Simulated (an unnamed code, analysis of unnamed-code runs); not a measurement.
# Can an added hole hop between F atoms in LiF (Fm-3m)?

Question: does an added hole stay on the F atom where it is started in LiF (Fm-3m), and if so, how high is the barrier for a hop to another F site nearby? Model: a cell of 128 host atoms.

Program: the unnamed code. Level of theory: plane-wave PAW DFT, PBEsol+U; relaxation of all atoms of a supercell at fixed charge in a uniform background; PAW set soft_1. Results are calculated unless marked as measured.

Report form: the programs' logs are mostly left out.

### 1. The starting structure

The cell holds 128 atoms: 64 Li and 64 F. Cell: a = 11.332 Å, b = 11.332 Å, c = 11.332 Å, α = 60.0°, β = 60.0°, γ = 60.0°. It derives from LiF (space group Fm-3m). Nearest the centre at fractional (0.250, 0.625, 0.500): F52 at 1.42 Å, Li61 at 1.42 Å, F22 at 1.42 Å, Li53 at 1.42 Å, F46 at 2.45 Å, F28 at 2.45 Å, F20 at 2.45 Å, Li29 at 2.45 Å.

Hubbard terms: F p 6.0 eV. They were chosen, not fitted, to curb self-interaction in the shells named, the trial site's among them. The two sites are F52 and F22. The cell's shortest repeat is 11.3 Å.

### 2. The cell without the carrier

The neutral cell is relaxed first, from small random displacements, so that bond lengths and moments with the carrier can be set beside those of a relaxed cell without it.

File neutral.relax/input.yaml:

```yaml
crystal:
  lattice:
    - [0.0, 8.0131754, 8.0131754]
    - [8.0131754, 0.0, 8.0131754]
    - [8.0131754, 8.0131754, 0.0]
  atoms:
    - { symbol: Li, position: [0.0, 0.0, 0.0] }
    - { symbol: F, position: [0.125, 0.125, 0.125] }
    - { symbol: Li, position: [0.0, 0.0, 0.25] }
[... 1 atom line left out ...]
    - { symbol: Li, position: [0.0, 0.0, 0.5] }
[... 8 atom lines left out ...]
    - { symbol: F, position: [0.125, 0.375, 0.625] }
[... 1 atom line left out ...]
    - { symbol: F, position: [0.125, 0.375, 0.875] }
[... 3 atom lines left out ...]
    - { symbol: F, position: [0.125, 0.625, 0.375] }
    - { symbol: Li, position: [0.0, 0.5, 0.5] }
    - { symbol: F, position: [0.125, 0.625, 0.625] }
    - { symbol: Li, position: [0.0, 0.5, 0.75] }
    - { symbol: F, position: [0.125, 0.625, 0.875] }
[... 1 atom line left out ...]
    - { symbol: F, position: [0.125, 0.875, 0.125] }
[... 1 atom line left out ...]
    - { symbol: F, position: [0.125, 0.875, 0.375] }
    - { symbol: Li, position: [0.0, 0.75, 0.5] }
    - { symbol: F, position: [0.125, 0.875, 0.625] }
    - { symbol: Li, position: [0.0, 0.75, 0.75] }
[... 3 atom lines left out ...]
    - { symbol: Li, position: [0.25, 0.0, 0.25] }
[... 1 atom line left out ...]
    - { symbol: Li, position: [0.25, 0.0, 0.5] }
[... 6 atom lines left out ...]
    - { symbol: F, position: [0.375, 0.375, 0.375] }
    - { symbol: Li, position: [0.25, 0.25, 0.5] }
    - { symbol: F, position: [0.375, 0.375, 0.625] }
    - { symbol: Li, position: [0.25, 0.25, 0.75] }
[... 2 atom lines left out ...]
    - { symbol: F, position: [0.375, 0.625, 0.125] }
    - { symbol: Li, position: [0.25, 0.5, 0.25] }
    - { symbol: F, position: [0.375, 0.625, 0.375] }
    - { symbol: Li, position: [0.25, 0.5, 0.5] }
    - { symbol: F, position: [0.375, 0.625, 0.625] }
    - { symbol: Li, position: [0.25, 0.5, 0.75] }
[... 2 atom lines left out ...]
    - { symbol: F, position: [0.375, 0.875, 0.125] }
    - { symbol: Li, position: [0.25, 0.75, 0.25] }
    - { symbol: F, position: [0.375, 0.875, 0.375] }
    - { symbol: Li, position: [0.25, 0.75, 0.5] }
[... 1 atom line left out ...]
    - { symbol: Li, position: [0.25, 0.75, 0.75] }
[... 12 atom lines left out ...]
    - { symbol: F, position: [0.625, 0.375, 0.375] }
    - { symbol: Li, position: [0.5, 0.25, 0.5] }
    - { symbol: F, position: [0.625, 0.375, 0.625] }
    - { symbol: Li, position: [0.5, 0.25, 0.75] }
[... 2 atom lines left out ...]
    - { symbol: F, position: [0.625, 0.625, 0.125] }
    - { symbol: Li, position: [0.5, 0.5, 0.25] }
    - { symbol: F, position: [0.625, 0.625, 0.375] }
    - { symbol: Li, position: [0.5, 0.5, 0.5] }
[... 1 atom line left out ...]
    - { symbol: Li, position: [0.5, 0.5, 0.75] }
[... 3 atom lines left out ...]
    - { symbol: Li, position: [0.5, 0.75, 0.25] }
[... 1 atom line left out ...]
    - { symbol: Li, position: [0.5, 0.75, 0.5] }
[... 24 atom lines left out ...]
    - { symbol: F, position: [0.875, 0.625, 0.625] }
[... 5 atom lines left out ...]
    - { symbol: F, position: [0.875, 0.875, 0.375] }
[... 1 atom line left out ...]
    - { symbol: F, position: [0.875, 0.875, 0.625] }
[... 1 atom line left out ...]
    - { symbol: F, position: [0.875, 0.875, 0.875] }
basis:
  ecutwfc: 420
  xc_grid: 2
hamiltonian:
  xc: pbesol
  hubbard:
    sites: [{ species: F, l: p, u_eff: 6.0 }]
    projectors: ortho-atomic
  pseudopotentials: { kind: paw, paw: { folder: soft_1 }, xc_functional: pbe }
kpoints:
  mp_grid: { grid: [1, 1, 1] }
scf:
  occupations: { method: fermi_dirac, width: 0.01 }
  max_iter: 120
  lower_state_search: "off"
output:
  forces: true
relax:
  f_tol: 0.02
  max_steps: 70
  random_displacement: { amplitude: 0.04, seed: 7257 }
checkpoint:
  write: "../neutral.relax.run"
  compress: false
  write_wavefunctions: true
  write_every: 100000
```

On the command line:

```console
$ dft run input.yaml --threads 8 --pin off --max-ram 17899MiB --backend cpu --events-out ev --progress --plain --runs-dir out
```

Run time: 34 s. Hardware: 8 threads of Arm Neoverse V1, shared host; peak memory 1.7 GiB.

The largest displacement from an ideal site is 0.003 Å.

### 3. The hole on the first site

The nearest neighbour or neighbours of the site start displaced and the site's starting moment is changed by the carrier's spin, since a carrier doesn't trap itself in the undistorted lattice.

File A.relax/input.yaml:

```yaml
crystal:
  lattice:
    - [0.0, 8.0131754, 8.0131754]
    - [8.0131754, 0.0, 8.0131754]
    - [8.0131754, 8.0131754, 0.0]
  atoms:
    - { symbol: Li, position: [-0.000287, 0.000371, -3.3e-05] }
    - { symbol: F, position: [0.124709, 0.125264, 0.124954] }
[... 2 atom lines left out ...]
    - { symbol: Li, position: [-0.000279, 0.000124, 0.500062] }
[... 8 atom lines left out ...]
    - { symbol: F, position: [0.124783, 0.37523, 0.625005] }
[... 1 atom line left out ...]
    - { symbol: F, position: [0.124636, 0.375272, 0.875082] }
[... 3 atom lines left out ...]
    - { symbol: F, position: [0.12469, 0.625205, 0.375102] }
    - { symbol: Li, position: [-0.000135, 0.500098, 0.500053] }
    - { symbol: F, position: [0.124733, 0.625233, 0.625092] }
    - { symbol: Li, position: [-0.000371, 0.500236, 0.75017] }
    - { symbol: F, position: [0.124735, 0.625309, 0.874992] }
[... 1 atom line left out ...]
    - { symbol: F, position: [0.124751, 0.875141, 0.125123] }
    - { symbol: Li, position: [-0.000178, 0.750175, 0.249961] }
    - { symbol: F, position: [0.124712, 0.875227, 0.375125] }
    - { symbol: Li, position: [-0.00034, 0.750244, 0.500072] }
    - { symbol: F, position: [0.124754, 0.875274, 0.62506] }
    - { symbol: Li, position: [-0.00033, 0.750323, 0.75009] }
[... 3 atom lines left out ...]
    - { symbol: Li, position: [0.249688, 0.000263, 0.24997] }
[... 1 atom line left out ...]
    - { symbol: Li, position: [0.249703, 0.000335, 0.499916] }
[... 6 atom lines left out ...]
    - { symbol: F, position: [0.37486, 0.375221, 0.375002] }
    - { symbol: Li, position: [0.249809, 0.250275, 0.499886] }
    - { symbol: F, position: [0.374684, 0.375268, 0.625044] }
    - { symbol: Li, position: [0.249638, 0.25021, 0.750074] }
    - { symbol: F, position: [0.37475, 0.375285, 0.874988] }
[... 1 atom line left out ...]
    - { symbol: F, position: [0.37483, 0.625139, 0.125111] }
    - { symbol: Li, position: [0.249996, 0.500184, 0.249976] }
    - { symbol: F, position: [0.37464, 0.625266, 0.375209], spin: 1.0 }
    - { symbol: Li, position: [0.240278, 0.490865, 0.509607] }
    - { symbol: F, position: [0.374775, 0.625347, 0.625089] }
    - { symbol: Li, position: [0.249675, 0.500369, 0.750082] }
[... 2 atom lines left out ...]
    - { symbol: F, position: [0.374701, 0.875276, 0.125101] }
    - { symbol: Li, position: [0.240344, 0.75952, 0.24082] }
    - { symbol: F, position: [0.374789, 0.87527, 0.375013] }
    - { symbol: Li, position: [0.240437, 0.75964, 0.509347] }
[... 1 atom line left out ...]
    - { symbol: Li, position: [0.249728, 0.750422, 0.749836] }
[... 12 atom lines left out ...]
    - { symbol: F, position: [0.624712, 0.375326, 0.375037] }
    - { symbol: Li, position: [0.499759, 0.250304, 0.500095] }
    - { symbol: F, position: [0.624663, 0.375365, 0.625052] }
    - { symbol: Li, position: [0.499612, 0.250444, 0.750004] }
[... 2 atom lines left out ...]
    - { symbol: F, position: [0.624651, 0.625302, 0.125202] }
    - { symbol: Li, position: [0.509251, 0.490801, 0.240842] }
    - { symbol: F, position: [0.624676, 0.625298, 0.375073] }
    - { symbol: Li, position: [0.509111, 0.491052, 0.509402] }
[... 1 atom line left out ...]
    - { symbol: Li, position: [0.49973, 0.50043, 0.750003] }
[... 3 atom lines left out ...]
    - { symbol: Li, position: [0.509093, 0.759567, 0.240787] }
[... 1 atom line left out ...]
    - { symbol: Li, position: [0.499851, 0.750235, 0.500068] }
[... 24 atom lines left out ...]
    - { symbol: F, position: [0.874687, 0.625269, 0.625096] }
[... 7 atom lines left out ...]
    - { symbol: F, position: [0.874745, 0.875336, 0.625059] }
[... 1 atom line left out ...]
    - { symbol: F, position: [0.874666, 0.875224, 0.875164] }
total_charge: 1
basis:
  ecutwfc: 420
  xc_grid: 2
hamiltonian:
  xc: pbesol
  hubbard:
    sites: [{ species: F, l: p, u_eff: 6.0 }]
    projectors: ortho-atomic
  pseudopotentials: { kind: paw, paw: { folder: soft_1 }, xc_functional: pbe }
kpoints:
  mp_grid: { grid: [1, 1, 1] }
magnetization:
  spin_polarized: true
  initial_magnetization: 1
  spin_locking: { lock_magnetization: hard }
scf:
  occupations: { method: fermi_dirac, width: 0.01 }
  max_iter: 120
  lower_state_search: "off"
output:
  forces: true
relax:
  f_tol: 0.015
  max_steps: 70
  escape_saddle: false
checkpoint:
  write: "../A.relax.run"
  compress: false
  write_wavefunctions: true
  write_every: 100000
```

Wall time 7.1 min (8 threads); peak memory 2.9 GiB; 54 min of CPU time.

The steps of the relaxation:

| step | energy less that of the first step (eV) | largest force component (eV/Å) |
| --- | --- | --- |
| 1 | 0.0000 | 0.2678 |
| 2 | -0.0974 | 0.3618 |
| 3 | 0.4229 | 0.5674 |
| 4 | -0.2973 | 0.2958 |
| 5 | -0.3201 | 0.1335 |
| 6 | -0.3225 | 0.1412 |
| 7 | -0.3504 | 0.1091 |
| 8 | -0.3559 | 0.0351 |
| 9 | -0.3577 | 0.0309 |
| 10 | -0.3593 | 0.0323 |
| 11 | -0.3604 | 0.0244 |
| 12 | -0.3608 | 0.0060 |
| 13 | -0.3608 | 0.0060 |

Relaxation step 3 was tried and not accepted.

The atoms that moved most (Å):

| atom | dx | dy | dz | length |
| --- | --- | --- | --- | --- |
| F46 | 0.000 | -0.114 | 0.115 | 0.162 |
| F58 | -0.001 | 0.114 | -0.115 | 0.162 |
| Li59 | 0.000 | -0.089 | -0.053 | 0.104 |
| Li85 | -0.001 | 0.089 | 0.053 | 0.103 |
| Li91 | 0.000 | 0.053 | 0.087 | 0.102 |
| Li53 | -0.002 | -0.054 | -0.085 | 0.101 |
| Li65 | 0.001 | -0.001 | 0.051 | 0.051 |
| Li79 | -0.001 | 0.051 | -0.002 | 0.051 |

The moves above count from the input, in which the site's nearest neighbours were already displaced; the distances below compare with the cell without the carrier.

Distances from F52 without and with the hole:

| atom | without (Å) | with (Å) |
| --- | --- | --- |
| Li61 | 2.00 | 2.20 |
| Li85 | 2.00 | 2.24 |
| Li59 | 2.00 | 2.24 |
| Li91 | 2.00 | 2.24 |
| Li53 | 2.00 | 2.24 |
| Li83 | 2.00 | 2.20 |

The largest changes of the moments are 0.83 μB on F52, 0.04 μB on F58 and 0.04 μB on F46. The largest part sits on the chosen site.

### 4. The hole on the second site

The same start is made on the second site, to get the end of the hop.

File B.relax/input.yaml:

```yaml
crystal:
  lattice:
    - [0.0, 8.0131754, 8.0131754]
    - [8.0131754, 0.0, 8.0131754]
    - [8.0131754, 8.0131754, 0.0]
  atoms:
    - { symbol: Li, position: [-0.000287, 0.000371, -3.3e-05] }
    - { symbol: F, position: [0.124709, 0.125264, 0.124954] }
[... 19 atom lines left out ...]
    - { symbol: F, position: [0.124733, 0.625233, 0.625092], spin: 1.0 }
[... 23 atom lines left out ...]
    - { symbol: F, position: [0.374684, 0.375268, 0.625044] }
[... 5 atom lines left out ...]
    - { symbol: F, position: [0.37464, 0.625266, 0.375209] }
    - { symbol: Li, position: [0.258997, 0.490865, 0.490888] }
[... 7 atom lines left out ...]
    - { symbol: Li, position: [0.259156, 0.75964, 0.490628] }
[... 23 atom lines left out ...]
    - { symbol: Li, position: [0.499751, 0.500412, 0.500043] }
[... 42 atom lines left out ...]
    - { symbol: F, position: [0.874666, 0.875224, 0.875164] }
total_charge: 1
basis:
  ecutwfc: 420
  xc_grid: 2
hamiltonian:
  xc: pbesol
  hubbard:
    sites: [{ species: F, l: p, u_eff: 6.0 }]
    projectors: ortho-atomic
  pseudopotentials: { kind: paw, paw: { folder: soft_1 }, xc_functional: pbe }
kpoints:
  mp_grid: { grid: [1, 1, 1] }
magnetization:
  spin_polarized: true
  initial_magnetization: 1
  spin_locking: { lock_magnetization: hard }
scf:
  occupations: { method: fermi_dirac, width: 0.01 }
  max_iter: 120
  lower_state_search: "off"
output:
  forces: true
relax:
  f_tol: 0.015
  max_steps: 70
  escape_saddle: false
checkpoint:
  write: "../B.relax.run"
  compress: false
  write_wavefunctions: true
  write_every: 100000
```

Elapsed: 6.9 min, on 8 threads; peak memory 2.9 GiB; 53 min of CPU time.

Distances from F22 without and with the hole:

| atom | without (Å) | with (Å) |
| --- | --- | --- |
| Li53 | 2.00 | 2.20 |
| Li55 | 2.00 | 2.24 |
| Li31 | 2.00 | 2.20 |
| Li29 | 2.00 | 2.24 |
| Li23 | 2.00 | 2.24 |
| Li61 | 2.00 | 2.24 |

The largest changes of the moments are 0.83 μB on F22, 0.04 μB on F16 and 0.04 μB on F28. The largest part sits on the chosen site.

(Part 1 of 2 ends here.)

[Logs are printed without paths, hosts, clocks, repeated set-up lines and the standing remarks that a program may print on its own settings, such as how far it seeks lower states.]

[Hosts, paths, dates, database ids (printed as entryN), source tags and the programs' standing remarks are cut or masked in the printed files.]
